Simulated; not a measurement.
# SrAl2S4 (Cccm): Al_i (6-fold void), q = 0

One charge state (0) of a self-interstitial in SrAl2S4 (Cccm), run in a cell of 56 host atoms with 1 Al put in.

Program: an electronic-structure code. Level of theory: plane-wave PAW DFT, PBEsol; relaxation and single points of a defect supercell. Results are calculated unless marked as measured.

**1. The starting structure**

The cell holds 57 atoms: 8 Sr, 17 Al and 32 S. Cell: a = 14.695 Å, b = 11.978 Å, c = 11.937 Å, α = 75.8°, β = 52.2°, γ = 52.0°. It derives from SrAl2S4 (space group Cccm). Nearest the centre at fractional (0.356, 0.370, 0.130): Al57 at 0.00 Å, S49 at 2.93 Å, S33 at 2.94 Å, Sr5 at 2.97 Å, Sr8 at 2.97 Å, S37 at 3.02 Å, S54 at 3.07 Å, S51 at 3.18 Å.

The host's dielectric constants go in as inputs: (5.15, 4.65, 4.64) for the electrons alone, (9.32, 8.46, 7.92) with the ions, from a response run on this crystal (DFPT, PBEsol) at that run's own cell.

The cell's shortest repeat is 11.8 Å.

The run is spin-polarised, with the moment locked to 1 μB.

**2. Geometry, PBEsol**

Each atom starts 0.05 Å or so off its site in a random direction. Forces are taken at one point at (¼, ¼, ¼). The electron count is odd, so at least one spin is unpaired; this run locks the moment at 1 μB.

File q0_M1.relax/input.yaml:

```yaml
crystal:
  lattice:
    - [0.0, 10.36681709, 10.41477452]
    - [5.91708563, 0.0, 10.41477452]
    - [5.91708563, 10.36681709, 0.0]
  atoms:
    - { symbol: Sr, position: [0.375, 0.875, 0.125] }
    - { symbol: Sr, position: [0.375, 0.875, 0.625] }
    - { symbol: Sr, position: [0.875, 0.375, 0.125] }
    - { symbol: Sr, position: [0.875, 0.375, 0.625] }
    - { symbol: Sr, position: [0.125, 0.625, 0.375] }
    - { symbol: Sr, position: [0.125, 0.625, 0.875] }
    - { symbol: Sr, position: [0.625, 0.125, 0.375] }
    - { symbol: Sr, position: [0.625, 0.125, 0.875] }
    - { symbol: Al, position: [0.11860939, 0.88139061, 0.11981368] }
    - { symbol: Al, position: [0.11860939, 0.88139061, 0.61981368] }
    - { symbol: Al, position: [0.61860939, 0.38139061, 0.11981368] }
    - { symbol: Al, position: [0.61860939, 0.38139061, 0.61981368] }
    - { symbol: Al, position: [0.38139061, 0.61860939, 0.38018632] }
    - { symbol: Al, position: [0.38139061, 0.61860939, 0.88018632] }
    - { symbol: Al, position: [0.88139061, 0.11860939, 0.38018632] }
    - { symbol: Al, position: [0.88139061, 0.11860939, 0.88018632] }
    - { symbol: Al, position: [0.36981368, 0.13018632, 0.36860939] }
    - { symbol: Al, position: [0.36981368, 0.13018632, 0.86860939] }
    - { symbol: Al, position: [0.86981368, 0.63018632, 0.36860939] }
    - { symbol: Al, position: [0.86981368, 0.63018632, 0.86860939] }
    - { symbol: Al, position: [0.13018632, 0.36981368, 0.13139061] }
    - { symbol: Al, position: [0.13018632, 0.36981368, 0.63139061] }
    - { symbol: Al, position: [0.63018632, 0.86981368, 0.13139061] }
    - { symbol: Al, position: [0.63018632, 0.86981368, 0.63139061] }
    - { symbol: S, position: [0.32363615, 0.67636385, 0.09106717] }
    - { symbol: S, position: [0.32363615, 0.67636385, 0.59106717] }
    - { symbol: S, position: [0.82363615, 0.17636385, 0.09106717] }
    - { symbol: S, position: [0.82363615, 0.17636385, 0.59106717] }
    - { symbol: S, position: [0.17636385, 0.82363615, 0.40893283] }
    - { symbol: S, position: [0.17636385, 0.82363615, 0.90893283] }
    - { symbol: S, position: [0.67636385, 0.32363615, 0.40893283] }
    - { symbol: S, position: [0.67636385, 0.32363615, 0.90893283] }
    - { symbol: S, position: [0.34106717, 0.15893283, 0.07363615] }
    - { symbol: S, position: [0.34106717, 0.15893283, 0.57363615] }
    - { symbol: S, position: [0.84106717, 0.65893283, 0.07363615] }
    - { symbol: S, position: [0.84106717, 0.65893283, 0.57363615] }
    - { symbol: S, position: [0.15893283, 0.34106717, 0.42636385] }
    - { symbol: S, position: [0.15893283, 0.34106717, 0.92636385] }
    - { symbol: S, position: [0.65893283, 0.84106717, 0.42636385] }
    - { symbol: S, position: [0.65893283, 0.84106717, 0.92636385] }
    - { symbol: S, position: [0.41743096, 0.91743096, 0.33256904] }
    - { symbol: S, position: [0.41743096, 0.91743096, 0.83256904] }
    - { symbol: S, position: [0.91743096, 0.41743096, 0.33256904] }
    - { symbol: S, position: [0.91743096, 0.41743096, 0.83256904] }
    - { symbol: S, position: [0.08256904, 0.08256904, 0.16743096] }
    - { symbol: S, position: [0.08256904, 0.08256904, 0.66743096] }
    - { symbol: S, position: [0.58256904, 0.58256904, 0.16743096] }
    - { symbol: S, position: [0.58256904, 0.58256904, 0.66743096] }
    - { symbol: S, position: [0.08256904, 0.58256904, 0.16743096] }
    - { symbol: S, position: [0.08256904, 0.58256904, 0.66743096] }
    - { symbol: S, position: [0.58256904, 0.08256904, 0.16743096] }
    - { symbol: S, position: [0.58256904, 0.08256904, 0.66743096] }
    - { symbol: S, position: [0.41743096, 0.41743096, 0.33256904] }
    - { symbol: S, position: [0.41743096, 0.41743096, 0.83256904] }
    - { symbol: S, position: [0.91743096, 0.91743096, 0.33256904] }
    - { symbol: S, position: [0.91743096, 0.91743096, 0.83256904] }
  supercell: [1, 1, 1]
  defects:
    - { interstitial: { symbol: Al, position: [0.356364, 0.370336, 0.129664] } }
basis:
  ecutwfc: 420
  xc_grid: 2
hamiltonian:
  xc: pbesol
kpoints:
  mp_grid: { grid: [1, 1, 1], shift: [0.25, 0.25, 0.25] }
magnetization:
  spin_polarized: true
  initial_magnetization: 1
  spin_locking: { lock_magnetization: hard }
scf:
  occupations: { method: fixed }
  max_iter: 60
output:
  forces: true
  charged_corrections: { epsilon: [5.15, 4.65, 4.64], static_epsilon: [9.32, 8.46, 7.92] }
relax:
  f_tol: 0.02
  max_steps: 80
  random_displacement: { amplitude: 0.05, seed: 1316 }
checkpoint:
  write: "../q0_M1.relax.run"
  compress: false
  write_wavefunctions: true
  write_every: 100000
```

The run is started by

```
dft run input.yaml --threads 4 --pin off --max-ram 7536MiB --backend cpu --events-out ev --progress --plain --runs-dir out
```

Numbers of over 12 decimals in the logs are rounded to 6 here.

Output:

```text
[... repeated set-up lines and file paths are left out, and long positions are rounded to six places ...]
Engine: dft, aarch64-unknown-linux-gnu
Pseudopotentials: kind: paw
Pseudopotential: Sr, paw, valence charge 10, recommended cutoff 420 eV (normal), Sr.paw
Pseudopotential: Al, paw, valence charge 3, recommended cutoff 420 eV (normal), Al.paw
Pseudopotential: S, paw, valence charge 6, recommended cutoff 420 eV (normal), S.paw
Functional definition: PBEsol
  exchange = pbesol_x
  correlation = pbesol_c
Crystal: 57 atoms, lattice volume = 1277.713 Å³
Basis set: ecut = 420 eV, 24919 PW (Γ), exchange–correlation on 200×162×160 points (8 copies of the dense FFT grid, shifted against one another)
Bands: 219, of which v1, the nominal top of the filled ones, is band 162 counted from 1 (161 counted from 0)
Symmetry: 1 space group operations
k-points: 1
Non-local potential: Sr, projectors of the file, l = 0: 3, l = 1: 2, l = 2: 2
Non-local potential: Al, projectors of the file, l = 0: 2, l = 1: 2, l = 2: 1
Non-local potential: S, projectors of the file, l = 0: 2, l = 1: 2, l = 2: 2
PAW form: soft (Blöchl's): semilocal exchange-correlation on the pseudo side does not see the compensation charge
PAW frozen core: Sr, regenerated for the run's functional, and the local potential with it (the file was generated under x = pbe(κ = 0.804, μ = 0.219515), c = pbe(β = 0.066725))
PAW frozen core: Al, regenerated for the run's functional, and the local potential with it (the file was generated under x = pbe(κ = 0.804, μ = 0.219515), c = pbe(β = 0.066725))
PAW frozen core: S, regenerated for the run's functional, and the local potential with it (the file was generated under x = pbe(κ = 0.804, μ = 0.219515), c = pbe(β = 0.066725))
PAW one-centre angular grid: Sr, 110 points (default); XC on 64 Gauss nodes
PAW one-centre angular grid: Al, 110 points (default); XC on 64 Gauss nodes
PAW one-centre angular grid: S, 110 points (default); XC on 64 Gauss nodes
Initial density: superposition of atomic densities (chi_scale 0.1, normalization cell, long waves kept (reshape's long-wave potential 0.05 eV rms))
Starting moments: Σ|m| = 1 μB on 57 of 57 sites
Initial wavefunctions: pseudopotential atomic-orbital guess
Functional: x = pbesol(κ = 0.804, μ = 0.123457), c = pbesol(β = 0.046)
SCF iter   1: F=—  HF=-65263.057020 eV  |F-HF|=—  |Δ(HF+E_count)|=         —  Δρ=1.92e-2 (↑1.92e-2 ↓1.86e-2)  dr2=3.31e1  dr2_m=5.66e-2  M=1.000 μB ∫|m|=1.009 μB  β_m=0.30  ethr=3.10e-3  ⟨swp⟩=8.0  Hψ=1562  notcnv=0  defer=108
preconditioner: auto → Resta (q_TF=auto, 2.169 Å⁻¹)  ε∞=4.0  [insulator: Δε(μ)=1.448 eV  Ē_g=9.632 eV  n_scr=192 (ndim 8)  ℏωp=16.7 eV  f_vac=0.000  ε∞_Penn≈4.0]
spin=Collinear: Resta preconditioning applied to the charge; magnetization (m = ρ↑ − ρ↓) channel mixes plain (no charge-response kernel on spin).
SCF iter   2: F=—  HF=-65256.908782 eV  |F-HF|=—  |Δ(HF+E_count)|=    6.15e0  Δρ=1.37e-2 (↑1.37e-2 ↓1.33e-2)  dr2=1.68e1  dr2_m=3.25e-2  M=1.000 μB ∫|m|=1.013 μB  β_m=0.65  ethr=3.10e-3  ⟨swp⟩=4.0  Hψ=783  notcnv=0  defer=110
SCF iter   3: F=—  HF=-65250.677688 eV  |F-HF|=—  |Δ(HF+E_count)|=    6.23e0  Δρ=2.22e-3 (↑2.21e-3 ↓2.22e-3)  dr2=2.97e-1  dr2_m=2.81e-4  M=1.000 μB ∫|m|=1.068 μB  β_m=0.81  ethr=3.10e-3  ⟨swp⟩=5.0  Hψ=693  notcnv=0  defer=106
SCF iter   4: F=—  HF=-65250.720184 eV  |F-HF|=—  |Δ(HF+E_count)|=   4.25e-2  Δρ=5.85e-4 (↑5.85e-4 ↓5.65e-4)  dr2=3.45e-2  dr2_m=4.98e-5  M=1.000 μB ∫|m|=1.078 μB  β_m=0.87  ethr=9.18e-5  ⟨swp⟩=5.0  Hψ=946  notcnv=0  defer=111
SCF iter   5: F=—  HF=-65250.731684 eV  |F-HF|=—  |Δ(HF+E_count)|=   1.15e-2  Δρ=1.87e-4 (↑1.87e-4 ↓1.82e-4)  dr2=4.45e-3  dr2_m=7.26e-6  M=1.000 μB ∫|m|=1.079 μB  β_m=0.93  ethr=1.07e-5  ⟨swp⟩=4.0  Hψ=656  notcnv=0  defer=111
SCF iter   6: F=—  HF=-65250.738279 eV  |F-HF|=—  |Δ(HF+E_count)|=   6.59e-3  Δρ=7.91e-5 (↑7.91e-5 ↓7.77e-5)  dr2=9.39e-4  dr2_m=3.52e-7  M=1.000 μB ∫|m|=1.080 μB  β_m=0.97  ethr=1.38e-6  ⟨swp⟩=3.0  Hψ=640  notcnv=0  defer=111
SCF iter   7: F=—  HF=-65250.739679 eV  |F-HF|=—  |Δ(HF+E_count)|=   1.40e-3  Δρ=3.08e-5 (↑3.08e-5 ↓3.02e-5)  dr2=1.16e-4  dr2_m=9.33e-8  M=1.000 μB ∫|m|=1.080 μB  β_m=0.98  ethr=2.91e-7  ⟨swp⟩=2.5  Hψ=640  notcnv=0  defer=111
SCF iter   8: F=—  HF=-65250.739872 eV  |F-HF|=—  |Δ(HF+E_count)|=   1.93e-4  Δρ=1.10e-5 (↑1.10e-5 ↓1.09e-5)  dr2=1.27e-5  dr2_m=1.49e-8  M=1.000 μB ∫|m|=1.080 μB  β_m=0.99  ethr=3.60e-8  ⟨swp⟩=2.5  Hψ=592  notcnv=0  defer=111
SCF iter   9: F=-65250.739890 eV  HF=-65250.739889 eV  |F-HF|=1.79e-7  |Δ(HF+E_count)|=   1.75e-5  Δρ=3.10e-6 (↑3.10e-6 ↓3.00e-6)  dr2=6.63e-7  dr2_m=1.51e-9  M=1.000 μB ∫|m|=1.080 μB  ethr=3.10e-9  ⟨swp⟩=4.5  Hψ=1234  notcnv=0
SCF 1 converged in 9 iterations: F = -65250.739890 eV  dr2 = 6.63e-7
  greatest PAW one-centre occupation: 0.986 electrons in one spin orbital (limit 2), on the Sr atom at site 3 (counted from 0), in its partial waves of l = 0
relax step   1: F+E_penalty+E_count = -65250.73988952 eV  Δ(F+E_penalty+E_count) = +0.000e0 eV  max|allowed force component| = 1.167e0 eV/Å  Δτ_max = 0.0000 Å  (9 SCF iters, dr2 threshold 1.00e-5 eV, accepted)
[... the SCF cycles and remarks between the steps are left out from here to the last step ...]
relax step   2: F+E_penalty+E_count = -65251.35043695 eV  Δ(F+E_penalty+E_count) = -6.105e-1 eV  max|allowed force component| = 4.528e-1 eV/Å  Δτ_max = 0.1969 Å  (6 SCF iters, dr2 threshold 8.51e-5 eV, accepted)
relax step   3: F+E_penalty+E_count = -65251.47661554 eV  Δ(F+E_penalty+E_count) = -1.262e-1 eV  max|allowed force component| = 1.289e-1 eV/Å  Δτ_max = 0.1960 Å  (6 SCF iters, dr2 threshold 1.28e-5 eV, accepted)
relax step   4: F+E_penalty+E_count = -65251.49665261 eV  Δ(F+E_penalty+E_count) = -2.004e-2 eV  max|allowed force component| = 4.905e-2 eV/Å  Δτ_max = 0.0511 Å  (6 SCF iters, dr2 threshold 1.35e-6 eV, accepted)
relax step   5: F+E_penalty+E_count = -65251.49950368 eV  Δ(F+E_penalty+E_count) = -2.851e-3 eV  max|allowed force component| = 2.097e-2 eV/Å  Δτ_max = 0.0207 Å  (6 SCF iters, accepted)
SCF iter   1: F=—  HF=-65251.499149 eV  |F-HF|=—  |Δ(HF+E_count)|=         —  Δρ=1.23e-4 (↑1.23e-4 ↓1.22e-4)  dr2=6.92e-4  dr2_m=1.31e-6  M=1.000 μB ∫|m|=1.084 μB  β_m=0.30  ethr=1.70e-6  ⟨swp⟩=5.5  Hψ=826  notcnv=0  defer=111
SCF iter   2: F=—  HF=-65251.499106 eV  |F-HF|=—  |Δ(HF+E_count)|=   4.31e-5  Δρ=9.04e-5 (↑9.04e-5 ↓8.92e-5)  dr2=3.55e-4  dr2_m=7.32e-7  M=1.000 μB ∫|m|=1.084 μB  β_m=0.65  ethr=2.14e-7  ⟨swp⟩=1.0  Hψ=454  notcnv=0  defer=111
SCF iter   3: F=—  HF=-65251.499046 eV  |F-HF|=—  |Δ(HF+E_count)|=   6.03e-5  Δρ=1.03e-5 (↑1.03e-5 ↓9.77e-6)  dr2=4.14e-6  dr2_m=2.20e-8  M=1.000 μB ∫|m|=1.084 μB  β_m=0.72  ethr=1.10e-7  ⟨swp⟩=2.0  Hψ=608  notcnv=0  defer=101
SCF iter   4: F=—  HF=-65251.500093 eV  |F-HF|=—  |Δ(HF+E_count)|=   1.05e-3  Δρ=3.02e-6 (↑3.02e-6 ↓2.94e-6)  dr2=4.28e-7  dr2_m=2.43e-9  M=1.000 μB ∫|m|=1.084 μB  β_m=0.80  ethr=1.28e-9  ⟨swp⟩=2.0  Hψ=648  notcnv=0  defer=101
SCF iter   5: F=-65251.500094 eV  HF=-65251.500094 eV  |F-HF|=1.33e-8  |Δ(HF+E_count)|=   1.09e-7  Δρ=7.33e-7 (↑7.33e-7 ↓7.33e-7)  dr2=3.28e-8  dr2_m=1.42e-10  M=1.000 μB ∫|m|=1.084 μB  ethr=3.10e-11  ⟨swp⟩=4.5  Hψ=1252  notcnv=0
SCF 6 converged in 5 iterations: F = -65251.500094 eV  dr2 = 3.28e-8
relax step   6: F+E_penalty+E_count = -65251.50009353 eV  Δ(F+E_penalty+E_count) = -5.898e-4 eV  max|allowed force component| = 6.398e-3 eV/Å  Δτ_max = 0.0071 Å  (5 SCF iters, accepted)
NSCF: frozen V_eff on 1 k-points
the band table was solved once a step of the walk had ended and its energy, with any forces and stress, was formed, with the checks that follow a solve (2442 applications of the Hamiltonian). They found nothing against the state; [...]
SCF converged after 5 iterations
Magnetization: 1.0000 μB (162.0000 up, 161.0000 down)
Absolute magnetization: 1.0906 μB (∫|ρ↑−ρ↓|, with the PAW one-centre terms)
Spin contamination: 0.0047 ħ² per cell (⟨S²⟩ above its minimum at these occupations)
Per-site moments (μB) at R_I (Å): [(0.00255893, 1.260894), (0.00162935, 1.263973), (0.00194243, 1.263077), [... 54 left out ...]
Free energy (F): -65251.500094 eV
Harris-Foulkes:  -65251.500094 eV  (|F-HF|=1.33e-8)
Internal energy: -65251.500094 eV  (E = F + TS)
E sigma→0 (E₀):  -65251.500094 eV
Fermi energy:    7.784208 (↑ 7.784208, ↓ 5.591998) eV
--- Per-component energies (eV) ---
  E_band       = -923.681618
  E_kinetic    = 5807.196612
  E_local      = -10116.454930  (includes V_loc(G=0)·N_el)
  E_nonlocal   = 2714.716561
  E_hartree    = 2919.507795
  E_xc         = -5141.056903
  E_vxc        = -4612.474844  (∫ρ·V_xc dr)
  E_paw        = -47582.025589  (= ΣΔE_a)
  E_vpaw       = -555.680636  (= ΣTr[D̂ρ^β])
  E_aug_tail   = -0.000002  (compensation charges beyond the density's cutoff)
  E_ewald      = -13856.766157
  E_core_change = 3.382520  (= ΣΔE_core)
  E_smearing   = -0.000000  (= −TS)
  E_closure    = -0.000000  (closes the sum)
  Σ components = -65251.500094   (vs F -65251.500094, Δ=0.00e0)
--- Forces (eV/Å), atoms counted from 1 ---
  atom   1  Sr     0.00013261     0.00024497     0.00112865
  atom   2  Sr    -0.00112093    -0.00048078    -0.00180036
  [... 2 atoms left out ...]
  atom   5  Sr     0.00058488     0.00121521     0.00143446
  [... 2 atoms left out ...]
  atom   8  Sr     0.00157596     0.00249250    -0.00214800
  [... 12 atoms left out ...]
  atom  21  Al    -0.00157696     0.00008864     0.00011794
  [... 11 atoms left out ...]
  atom  33  S     -0.00195851    -0.00030185     0.00048027
  [... 3 atoms left out ...]
  atom  37  S     -0.00302415     0.00210623    -0.00036195
  [... 11 atoms left out ...]
  atom  49  S      0.00452357    -0.00019929    -0.00121383
  [... 1 atom left out ...]
  atom  51  S      0.00326070     0.00063008     0.00221034
  [... 1 atom left out ...]
  atom  53  S     -0.00554076     0.00013331     0.00050705
  atom  54  S     -0.00639733     0.00096125     0.00187452
  [... 2 atoms left out ...]
  atom  57  Al    -0.00045562    -0.00101998     0.00080136
  max |Σ_I F_I| component: 4.94e-5 eV/Å
--- Band table (eV) ---
  k-point 0 ↑: bands = ["-28.9206", "-28.9061", "-28.8989", "-28.8940", [... 211 left out ...] "10.8529", "10.8791", "10.9136", "10.9710"]
  k-point 0 ↓: bands = ["-28.9191", "-28.9040", "-28.8976", "-28.8927", [... 211 left out ...] "10.8774", "10.8990", "10.9330", "10.9870"]
--- Relaxed structure (6 steps of the walk, 6 accepted, 0 SCFs on fresh bases) ---
  F+E_penalty+E_count = -65251.50009353 eV   max|allowed force component| = 6.398e-3 eV/Å
  atoms:
    - { symbol: Sr, position: [0.374250, 0.875659, 0.124217] }
    - { symbol: Sr, position: [0.374860, 0.875063, 0.624530] }
    [... 2 atoms left out ...]
    - { symbol: Sr, position: [0.110109, 0.639661, 0.389286] }
    [... 2 atoms left out ...]
    - { symbol: Sr, position: [0.639553, 0.110104, 0.859783] }
    [... 12 atoms left out ...]
    - { symbol: Al, position: [0.127485, 0.369543, 0.130838] }
    [... 11 atoms left out ...]
    - { symbol: S, position: [0.340545, 0.160168, 0.072017] }
    [... 3 atoms left out ...]
    - { symbol: S, position: [0.159820, 0.340566, 0.426367] }
    [... 11 atoms left out ...]
    - { symbol: S, position: [0.081086, 0.582000, 0.166972] }
    [... 1 atom left out ...]
    - { symbol: S, position: [0.581773, 0.081040, 0.168822] }
    [... 1 atom left out ...]
    - { symbol: S, position: [0.418944, 0.417719, 0.331787] }
    - { symbol: S, position: [0.417191, 0.419415, 0.831613] }
    [... 2 atoms left out ...]
    - { symbol: Al, position: [0.375529, 0.374134, 0.125267] }
```

It took 2.4 min on 4 threads of Arm Neoverse V1, shared host; peak memory 3.1 GiB; 9.4 min of CPU time.

The steps of the relaxation:

```csv
step,energy less that of the first step (eV),largest force component (eV/Å)
1,0.0000,1.1672
2,-0.6105,0.4528
3,-0.7367,0.1289
4,-0.7568,0.0491
5,-0.7596,0.0210
6,-0.7602,0.0064
```

The atoms that moved most (Å, from the sites as typed, ahead of the random displacement, the mean shift of all atoms taken out):

```csv
atom,dx,dy,dz,length
Al57,-0.001,0.156,0.237,0.284
Sr8,-0.176,-0.004,-0.006,0.176
Sr5,0.174,-0.004,-0.004,0.174
Al21,-0.003,-0.031,-0.033,0.045
Al17,0.005,0.027,-0.034,0.044
Al14,0.005,-0.034,0.027,0.044
S36,0.004,-0.019,-0.033,0.038
S40,-0.001,0.014,-0.035,0.038
```

The largest force component ends at 0.0064 eV/Å, within the tolerance of 0.02 eV/Å. The energy fell by 0.76 eV, counted from the randomly displaced start.

Neighbours of Al57 at the end:

```csv
atom,distance (Å)
S51,3.115
S53,3.118
S54,3.131
Sr8,3.133
Sr5,3.133
S49,3.140
S37,3.167
S32,3.170
S33,3.172
S25,3.177
```

(Continued in part 2 of 2.)

[Logs are printed without paths, hosts, clocks, repeated set-up lines and the standing remarks that a program may print on its own settings, such as how far it seeks lower states.]

[Hosts, paths, dates, database ids (printed as entryN), source tags and the programs' standing remarks are cut or masked in the printed files.]

[A defect's name tells the site on which it was built; relaxed atoms can leave that site.]

[For some hosts the program warned that the k-mesh of the response run may be too coarse for force constants and the static dielectric constant; such warnings are not shown here.]
